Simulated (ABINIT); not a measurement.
# Beyond one shot: SrTaNO2 (Pmm2)

How far does self-consistency move the gap of SrTaNO2 (Pmm2)?

Program: ABINIT 10.8.3. Level of theory: LDA and many-body steps on it, plane waves. Results are calculated unless marked as measured.

**1. Starting point**

The structure is orthorhombic, space group Pmm2 (No. 25). The conventional cell has a = 4.055 Å, b = 4.098 Å, c = 4.076 Å, α = 90.00°, β = 90.00°, γ = 90.00°. Nearest to Sr lie 4 N at 2.81 to 2.94 Å and 8 O at 2.88 to 2.89 Å. Ta has 4 O at 1.98 to 2.09 Å and 2 N at 2.05 Å nearest. Nearest to N lie 2 Ta at 2.05 Å and 4 Sr at 2.81 to 2.94 Å. O has 2 Ta at 2.03 Å and 4 Sr at 2.89 Å nearest. Nearest to O lie 2 Ta at 1.98 to 2.09 Å and 4 Sr at 2.88 Å. Farther neighbours and most contacts between anions are not listed.

The cell and positions are those that the Materials Project relaxed with its own functionals (PBE, PBE+U or r2SCAN), kept fixed. Spin-orbit coupling is left out unless a step names it.

**2. Empty states on the mesh, 2×2×2 mesh, 70 bands**

This step: ABINIT 10.8.3; DFT, LDA, plane waves, norm-conserving pseudopotentials.

The sums over transitions need many empty states on a uniform mesh; this step solves for them.

Input file run.abi:

```
acell 3*1.0 Angstrom
rprim 
  4.055456000000 0.000000000000 0.000000000000
  0.000000000000 4.097852000000 0.000000000000
  0.000000000000 0.000000000000 4.075672000000
ntypat 4
znucl 38 73 7 8
natom 5
typat 1 2 3 4 4
xred 
  0.000000000000 0.000000000000 0.004458000000
  0.500000000000 0.500000000000 0.511321000000
  0.500000000000 0.000000000000 0.481143000000
  0.000000000000 0.500000000000 0.504843000000
  0.500000000000 0.500000000000 0.998236000000
pp_dirpath "pseudos"
pseudos "Sr.upf, Ta.upf, N.upf, O.upf"
ecut 36
ngkpt 2 2 2
nshiftk 1
shiftk 0 0 0
kptopt 1
chksymbreak 0
iscf -2
irdden 1
istwfk *1
nband 70
nbdbuf 6
tolwfr 1e-09
nstep 60
prtvol 0
indata_prefix "in"
outdata_prefix "out"
tmpdata_prefix "tmp"
```

Command:

```console
$ OMP_NUM_THREADS=1 mpirun -n 8 abinit run.abi > log
```

Numbers of over 12 decimals in the logs are rounded to 6 here.

The log of the run:

```text
.Version 10.8.3 of ABINIT. v10.8.2 released Aug 2026.

 Symmetries : space group Pm m 2 (# 25); Bravais oP (primitive ortho.)
[... echo of the input left out ...]
== DATASET  1 ==================================================================
-   mpi_nproc: 8, omp_nthreads: 1 (-1 if OMP is not activated)

--- !DatasetInfo
iteration_state: {dtset: 1, }
dimensions: {natom: 5, nkpt: 8, mband: 70, nsppol: 1, nspinor: 1, nspden: 1, mpw: 4732, }
cutoff_energies: {ecut:  36.0, pawecutdg:  -1.0, }
[...]
1.24868    1.25870    1.28367    1.28749    1.29667    1.34332    1.34928    1.39576
   1.41258    1.41793    1.41963    1.50334    1.51233    1.51512    1.52795    1.56791
   1.58027    1.60764    1.61600    1.63489    1.63647    1.65519
 prteigrs : prtvol=0 or 1, do not print more k-points.

== END DATASET(S) ==============================================================
================================================================================

 -outvars: echo values of variables after computation  --------
            nband          70
             nkpt           8
          spgroup          25
 [... the other variables as echoed above ...]

 Calculation completed.
```

Elapsed: 13 s, on 8 MPI ranks of Arm Neoverse V1, shared host; peak memory 0.58 GiB.

Numbers from this step:

* gap: 0.7105 eV
* k of the valence top: 0, 0, 0.5
* k of the conduction bottom: 0, 0, 0
* least direct gap: 0.9023 eV
* k points computed: 8
* lowest point of the top converged band, above the valence top: 32.99 eV

On this mesh the gap is 0.710 eV.

The density comes from a self-consistent run that is not shown.

**3. Screening, 2×2×2 mesh, 64 bands, screening to 106.1 eV**

The RPA dielectric matrix is built and inverted for each q.

This step: RPA screening on LDA, plane waves, norm-conserving pseudopotentials.

Changes to run.abi since step 2:

```diff
@@ -23,10 +23,11 @@
 chksymbreak 0
-iscf -2
-irdden 1
 istwfk *1
-nband 70
-nbdbuf 6
-tolwfr 1e-09
-nstep 60
-prtvol 0
+occopt 1
+irdwfk 1
+optdriver 3
+nband 64
+ecuteps 3.9
+inclvkb 2
+awtr 1
+symchi 1
 indata_prefix "in"
```

The log of the run:

```text
.Version 10.8.3 of ABINIT. v10.8.2 released Aug 2026.

 Symmetries : space group Pm m 2 (# 25); Bravais oP (primitive ortho.)
[... echo of the input left out ...]
== DATASET  1 ==================================================================
-   mpi_nproc: 8, omp_nthreads: 1 (-1 if OMP is not activated)

--- !DatasetInfo
iteration_state: {dtset: 1, }
dimensions: {natom: 5, nkpt: 8, mband: 64, nsppol: 1, nspinor: 1, nspden: 1, mpw: 4732, }
cutoff_energies: {ecut:  36.0, pawecutdg:  -1.0, }
electrons: {nelect:   4.00000000E+01, charge:   0.00000000E+00, occopt:   1.00000000E+00, tsmear:   1.00000000E-02, }

 SCREENING: Calculation of the susceptibility and dielectric matrices

 Based on a program developped by R.W. Godby, V. Olevano, G. Onida, and L. Reining.
 Incorporated in ABINIT by V. Olevano, G.-M. Rignanese, and M. Torrent.
.Using double precision arithmetic ; gwpc =  8

[... cell and pseudopotentials left out ...]
--------------------------------------------------------------------------------

 ==== K-mesh for the wavefunctions ====
 Number of points in the irreducible wedge :     8
[... list of points left out ...]
 Together with  4 symmetry operations and time-reversal symmetry
 yields     8 points in the full Brillouin Zone.

 ==== Q-mesh for the screening function ====
 Number of points in the irreducible wedge :     8
[... list of points left out ...]
 Together with  4 symmetry operations and time-reversal symmetry
 yields     8 points in the full Brillouin Zone.

 setmesh: FFT mesh size selected  =    27x   27x   27
          total number of points  =        19683

 vcoul_init : cutoff-mode = AUXILIARY_FUNCTION
 q-points for optical limit:   1
     1)      0.000010    0.000020    0.000030

- screening: taking advantage of time-reversal symmetry
- Maximum band index for partially occupied states nbvw = 20
- Remaining bands to be divided among processors   nbcw = 44
- Number of bands treated by each node ~5

 Number of electrons calculated from density =   40.0000; Expected =   40.0000
 average of density, n =  0.087512
 r_s =    1.3973
 omega_plasma =   28.5358 [eV]

 calculating chi0 at frequencies [eV] :
  1    0.000000E+00    0.000000E+00
  2    0.000000E+00    2.853578E+01

--------------------------------------------------------------------------------
  q-point number  1        q = ( 0.000000, 0.000000, 0.000000) [r.l.u.]
--------------------------------------------------------------------------------
[... chi0 elements left out ...]
 For q-point:  0.000010 0.000020 0.000030
  dielectric constant =  24.3791
  dielectric constant without local fields =  27.7334

  Average fulfillment of the sum rule on Im[epsilon] for q-point    1 :     47.40  [%]
[... wings left out ...]
  q-point number  2        q = ( 0.500000, 0.000000, 0.000000) [r.l.u.]
--------------------------------------------------------------------------------
[... chi0 elements left out ...]
  Average fulfillment of the sum rule on Im[epsilon] for q-point    2 :     60.25  [%]

 [... 6 further q-points ...]
```

Elapsed: 9.7 s, on 8 MPI ranks; peak memory 1.3 GiB; 77 s of CPU time.

Numbers from this step:

```yaml
eps_infinity_with_local_fields_on_this_mesh_along_the_program_s_q_direction: 24.38
the_same_without_local_fields: 27.73
plasma_frequency: 28.54 eV
plane_waves_in_the_screening_matrix: 171
```

Local fields lower ε∞ by 12 %. On a Γ-centred mesh this coarse the value itself is usually too large, while a short band sum pulls it down.

**4. G0W0**

The self-energy is evaluated for the states that the input lists, and the levels follow from it, in one-shot runs by the linearised quasiparticle equation.

This step: G0W0 on LDA, plane waves, norm-conserving pseudopotentials.

Changes to run.abi since step 3:

```diff
@@ -26,8 +26,17 @@
 irdwfk 1
-optdriver 3
+optdriver 4
 nband 64
+gwcalctyp 0
+ecutsigx 36
+symsigma 1
+nkptgw 2
+kptgw 
+  0.0000000000 0.0000000000 0.5000000000
+  0.0000000000 0.0000000000 0.0000000000
+bdgw 
+  19 22
+  19 22
 ecuteps 3.9
-inclvkb 2
-awtr 1
-symchi 1
+irdscr 1
+ppmodel 1
 indata_prefix "in"
```

The log of the run:

```text
.Version 10.8.3 of ABINIT. v10.8.2 released Aug 2026.

 Symmetries : space group Pm m 2 (# 25); Bravais oP (primitive ortho.)
[... echo of the input left out ...]
== DATASET  1 ==================================================================
-   mpi_nproc: 8, omp_nthreads: 1 (-1 if OMP is not activated)

--- !DatasetInfo
iteration_state: {dtset: 1, }
dimensions: {natom: 5, nkpt: 8, mband: 64, nsppol: 1, nspinor: 1, nspden: 1, mpw: 4732, }
cutoff_energies: {ecut:  36.0, pawecutdg:  -1.0, }
electrons: {nelect:   4.00000000E+01, charge:   0.00000000E+00, occopt:   1.00000000E+00, tsmear:   1.00000000E-02, }

 SIGMA: Calculation of the GW corrections

 Based on a program developped by R.W. Godby, V. Olevano, G. Onida, and L. Reining.
 Incorporated in ABINIT by V. Olevano, G.-M. Rignanese, and M. Torrent.
.Using double precision arithmetic ; gwpc =  8

[... cell and pseudopotentials left out ...]
--------------------------------------------------------------------------------

 ==== K-mesh for the wavefunctions ====
 Number of points in the irreducible wedge :     8
[... list of points left out ...]
 Together with  4 symmetry operations and time-reversal symmetry
 yields     8 points in the full Brillouin Zone.

 ==== Q-mesh for screening function ====
 Number of points in the irreducible wedge :     8
[... list of points left out ...]
 Together with  4 symmetry operations and time-reversal symmetry
 yields     8 points in the full Brillouin Zone.

 vcoul_init : cutoff-mode = AUXILIARY_FUNCTION
 q-points for optical limit:   1
     1)      0.000010    0.000020    0.000030
 setmesh: FFT mesh size selected  =    45x   45x   45
          total number of points  =        91125

 Number of electrons calculated from density =   40.0000; Expected =   40.0000
 average of density, n =  0.087512
 r_s =    1.3973
 omega_plasma =   28.5358 [eV]

 === KS Band Gaps ===
  >>>> For spin  1
   Minimum direct gap =   0.9024 [eV], located at k-point      :   0.0000  0.0000  0.0000
   Fundamental gap    =   0.7104 [eV], Top of valence bands at :   0.0000  0.0000  0.5000
                                       Bottom of conduction at :   0.0000  0.0000  0.0000
 SIGMA fundamental parameters:
 PLASMON POLE MODEL  1
 number of plane-waves for SigmaX                 4729
 number of plane-waves for SigmaC and W            171
 number of plane-waves for wavefunctions          4729
 number of bands                                    64
 number of independent spin polarizations            1
 number of spinorial components                      1
 number of k-points in IBZ                           8
 number of q-points in IBZ                           8
 number of symmetry operations                       4
 number of k-points in BZ                            8
 number of q-points in BZ                            8
 number of frequencies for dSigma/dE                 9
 frequency step for dSigma/dE [eV]                0.25
 number of omega for Sigma on real axis              0
 max omega for Sigma on real axis  [eV]           0.00
 zcut for avoiding poles [eV]                     0.10

 EPSILON^-1 parameters (SCR file):
 dimension of the eps^-1 matrix on file            171
 dimension of the eps^-1 matrix used               171
 number of plane-waves for wavefunctions          4729
 number of bands                                    64
 number of q-points in IBZ                           8
 number of frequencies                               2
 number of real frequencies                          1
 number of imag frequencies                          1

 matrix elements of self-energy operator (all in [eV])

 Perturbative Calculation

--- !SelfEnergy_ee
iteration_state: {dtset: 1, }
kpoint     : [   0.000,    0.000,    0.500, ]
spin       : 1
KS_gap     :    1.137
QP_gap     :    2.099
Delta_QP_KS:    0.962
data: !SigmaeeData |
     Band     E0 <VxcDFT>   SigX SigC(E0)      Z dSigC/dE  Sig(E)    E-E0       E
       19   7.064 -16.062 -19.457   4.100   0.775  -0.290 -15.515   0.547   7.610
       20   7.802 -18.075 -21.819   4.594   0.773  -0.293 -17.417   0.657   8.460
       21   8.939 -14.907  -8.894  -4.017   0.811  -0.232 -13.287   1.619  10.558
       22  11.146 -17.463 -11.069  -4.103   0.789  -0.268 -15.656   1.807  12.953

--- !SelfEnergy_ee
iteration_state: {dtset: 1, }
kpoint     : [   0.000,    0.000,    0.000, ]
spin       : 1
KS_gap     :    0.902
QP_gap     :    1.755
Delta_QP_KS:    0.853
data: !SigmaeeData |
     Band     E0 <VxcDFT>   SigX SigC(E0)      Z dSigC/dE  Sig(E)    E-E0       E
       19   7.595 -16.259 -19.414   3.931   0.775  -0.291 -15.658   0.601   8.196
       20   7.610 -17.146 -20.092   3.871   0.783  -0.277 -16.422   0.724   8.334
       21   8.513 -14.565  -8.585  -4.041   0.813  -0.230 -12.988   1.577  10.089
       22   8.638 -14.463  -8.612  -3.931   0.815  -0.228 -12.899   1.564  10.202

== END DATASET(S) ==============================================================
================================================================================

 -outvars: echo values of variables after computation  --------
           etotal      0.0000000000E+00
            nband          64
             nkpt           8
          spgroup          25
 [... the other variables as echoed above ...]

 Calculation completed.
```

Elapsed: 4.9 s, on 8 MPI ranks; peak memory 0.37 GiB; 39 s of CPU time.

Numbers from this step:

| Property | Result |
| --- | --- |
| G0W0 gap on the points computed | 1.629 eV |
| starting gap on the mesh | 0.7105 eV |
| k of the valence top | 0, 0, 0.5 |
| k of the conduction bottom | 0, 0, 0 |
| Z at the valence top | 0.773 |
| Z at the conduction bottom | 0.813 |
| least direct G0W0 gap on the computed points | 1.755 eV |

The gap on the mesh goes from 0.71 eV to 1.63 eV, a correction of +0.92 eV.

**5. evGW0, cycle 1**

This step: evGW0 on LDA, plane waves, norm-conserving pseudopotentials.

Changes to run.abi since step 4:

```diff
@@ -28,12 +28,24 @@
 nband 64
-gwcalctyp 0
+gwcalctyp 10
 ecutsigx 36
 symsigma 1
-nkptgw 2
+nkptgw 8
 kptgw 
+  0.0000000000 0.0000000000 0.0000000000
+  0.5000000000 0.0000000000 0.0000000000
+  0.0000000000 0.5000000000 0.0000000000
+  0.5000000000 0.5000000000 0.0000000000
   0.0000000000 0.0000000000 0.5000000000
-  0.0000000000 0.0000000000 0.0000000000
+  0.5000000000 0.0000000000 0.5000000000
+  0.0000000000 0.5000000000 0.5000000000
+  0.5000000000 0.5000000000 0.5000000000
 bdgw 
-  19 22
-  19 22
+  12 24
+  12 24
+  12 24
+  12 24
+  12 24
+  12 24
+  12 24
+  12 24
 ecuteps 3.9
```

The log of the run:

```text
.Version 10.8.3 of ABINIT. v10.8.2 released Aug 2026.

 Symmetries : space group Pm m 2 (# 25); Bravais oP (primitive ortho.)
[... echo of the input left out ...]
== DATASET  1 ==================================================================
-   mpi_nproc: 8, omp_nthreads: 1 (-1 if OMP is not activated)

--- !DatasetInfo
iteration_state: {dtset: 1, }
dimensions: {natom: 5, nkpt: 8, mband: 64, nsppol: 1, nspinor: 1, nspden: 1, mpw: 4732, }
cutoff_energies: {ecut:  36.0, pawecutdg:  -1.0, }
electrons: {nelect:   4.00000000E+01, charge:   0.00000000E+00, occopt:   1.00000000E+00, tsmear:   1.00000000E-02, }

 SIGMA: Calculation of the GW corrections

 Based on a program developped by R.W. Godby, V. Olevano, G. Onida, and L. Reining.
 Incorporated in ABINIT by V. Olevano, G.-M. Rignanese, and M. Torrent.
.Using double precision arithmetic ; gwpc =  8

[... cell and pseudopotentials left out ...]
--------------------------------------------------------------------------------

 ==== K-mesh for the wavefunctions ====
 Number of points in the irreducible wedge :     8
[... list of points left out ...]
 Together with  4 symmetry operations and time-reversal symmetry
 yields     8 points in the full Brillouin Zone.

 ==== Q-mesh for screening function ====
 Number of points in the irreducible wedge :     8
[... list of points left out ...]
 Together with  4 symmetry operations and time-reversal symmetry
 yields     8 points in the full Brillouin Zone.

 vcoul_init : cutoff-mode = AUXILIARY_FUNCTION
 q-points for optical limit:   1
     1)      0.000010    0.000020    0.000030
 setmesh: FFT mesh size selected  =    45x   45x   45
          total number of points  =        91125

 Number of electrons calculated from density =   40.0000; Expected =   40.0000
[...]
spin       : 1
KS_gap     :    3.620
QP_gap     :    4.843
Delta_QP_KS:    1.223
data: !SigmaeeData |
     Band     E_DFT   <VxcDFT>   E(N-1)  <Hhartree>   SigX  SigC[E(N-1)]    Z     dSigC/dE  Sig[E(N)]  DeltaE  E(N)_pert E(N)_diago
[...]
--- !SelfEnergy_ee
iteration_state: {dtset: 1, }
kpoint     : [   0.500,    0.500,    0.500, ]
spin       : 1
KS_gap     :    4.808
QP_gap     :    6.110
Delta_QP_KS:    1.301
data: !SigmaeeData |
     Band     E_DFT   <VxcDFT>   E(N-1)  <Hhartree>   SigX  SigC[E(N-1)]    Z     dSigC/dE  Sig[E(N)]  DeltaE  E(N)_pert E(N)_diago
[...]
23    12.752   -12.023    12.752    24.775    -6.178    -4.047     0.836    -0.196   -10.520     1.503    14.256    15.042
       24    13.176   -16.561    13.176    29.738    -9.964    -4.309     0.789    -0.268   -14.757     1.805    14.981    15.465

 New Fermi energy :        3.510300E-01 Ha ,    9.552013E+00 eV

 === QP Band Gaps ===
  >>>> For spin  1
   Minimum direct gap =   1.9169 [eV], located at k-point      :   0.0000  0.0000  0.0000
   Fundamental gap    =   1.7996 [eV], Top of valence bands at :   0.0000  0.0000  0.5000
                                       Bottom of conduction at :   0.0000  0.0000  0.0000

 writing QP data on file : out_QPS

 Convergence of QP corrections
 >>>>> For spin  1 <<<<<
.  kptgw no:  1; Maximum DeltaE = (   0.000   0.000) for band index: 10
.  kptgw no:  2; Maximum DeltaE = (   1.142  -0.000) for band index: 11
.  kptgw no:  3; Maximum DeltaE = (   0.103   0.000) for band index: 13
[...]
.  kptgw no:  7; Maximum DeltaE = (   1.835  -0.010) for band index: 10
.  kptgw no:  8; Maximum DeltaE = (   1.734  -0.001) for band index: 10

== END DATASET(S) ==============================================================
================================================================================

 -outvars: echo values of variables after computation  --------
           etotal      0.0000000000E+00
            nband          64
             nkpt           8
          spgroup          25
 [... the other variables as echoed above ...]

 Calculation completed.
```

The job ended after 19 s (8 MPI ranks; peak memory 2.2 GiB; 2.5 min of CPU time).

This step gave:

```yaml
quasiparticle_gap_on_the_mesh: 1.800 eV
gap_of_the_density_functional_on_the_mesh: 0.7105 eV
k_of_the_valence_top: 0, 0, 0.5
k_of_the_conduction_bottom: 0, 0, 0
z_at_the_valence_top: 0.773
z_at_the_conduction_bottom: 0.813
least_direct_quasiparticle_gap_on_the_computed_points: 1.917 eV
```

Against G0W0 in ABINIT (2×2×2 mesh, 64 bands, screening to 106.1 eV, Godby-Needs plasmon pole), the gap moves by +0.171 eV. This first cycle still uses the starting levels; it takes the full correction, at all points of the mesh, and its linearised value is 1.629 eV.

**6. evGW0, cycle 2**

The corrected levels of the last cycle go back in.

Changes to run.abi since step 5:

```diff
@@ -53,2 +53,3 @@
 ppmodel 1
+irdqps 1
 indata_prefix "in"
```

The log of the run:

```text
.Version 10.8.3 of ABINIT. v10.8.2 released Aug 2026.

 Symmetries : space group Pm m 2 (# 25); Bravais oP (primitive ortho.)
[... echo of the input left out ...]
== DATASET  1 ==================================================================
-   mpi_nproc: 8, omp_nthreads: 1 (-1 if OMP is not activated)

--- !DatasetInfo
iteration_state: {dtset: 1, }
dimensions: {natom: 5, nkpt: 8, mband: 64, nsppol: 1, nspinor: 1, nspden: 1, mpw: 4732, }
cutoff_energies: {ecut:  36.0, pawecutdg:  -1.0, }
[...]
.  kptgw no:  3; Maximum DeltaE = (   0.024   0.001) for band index: 13
[...]
.  kptgw no:  7; Maximum DeltaE = (   0.047  -0.008) for band index: 13
.  kptgw no:  8; Maximum DeltaE = (  -0.042  -0.010) for band index: 13

== END DATASET(S) ==============================================================
================================================================================

 -outvars: echo values of variables after computation  --------
           etotal      0.0000000000E+00
            nband          64
             nkpt           8
          spgroup          25
 [... the other variables as echoed above ...]

 Calculation completed.
```

Wall time 19 s (8 MPI ranks); peak memory 2.2 GiB.

This step gave:

```
quasiparticle gap on the mesh                         : 1.755 eV
gap of the density functional on the mesh             : 0.7105 eV
k of the valence top                                  : 0, 0, 0.5
k of the conduction bottom                            : 0, 0, 0
least direct quasiparticle gap on the computed points : 1.873 eV
```

Against the cycle before, the gap moves by −0.045 eV.

[end of part 1 of 3]

[Paths, hosts, dates, memory and timing lines, banners, echoed tables and standing remarks are left out of the program output.]

[Logs are printed without paths, hosts, clocks, repeated set-up lines and the standing remarks that a program may print on its own settings, such as how far it seeks lower states.]

[Runs of the session that timed out or met a known fault of the program may be left out.]

[Hosts, paths, dates, database ids (printed as entryN), source tags and the programs' standing remarks are cut or masked in the printed files.]

[G0W0 gaps are taken among the corrected bands and points alone; a level outside them can change the order at an edge.]

[Where the unnamed code stands beside ABINIT at settings called matched, ABINIT's density can come from a denser mesh and the files from another edition; pairs whose starting gaps differed by over 0.03 eV were left out, so agreement reads better than it is.]
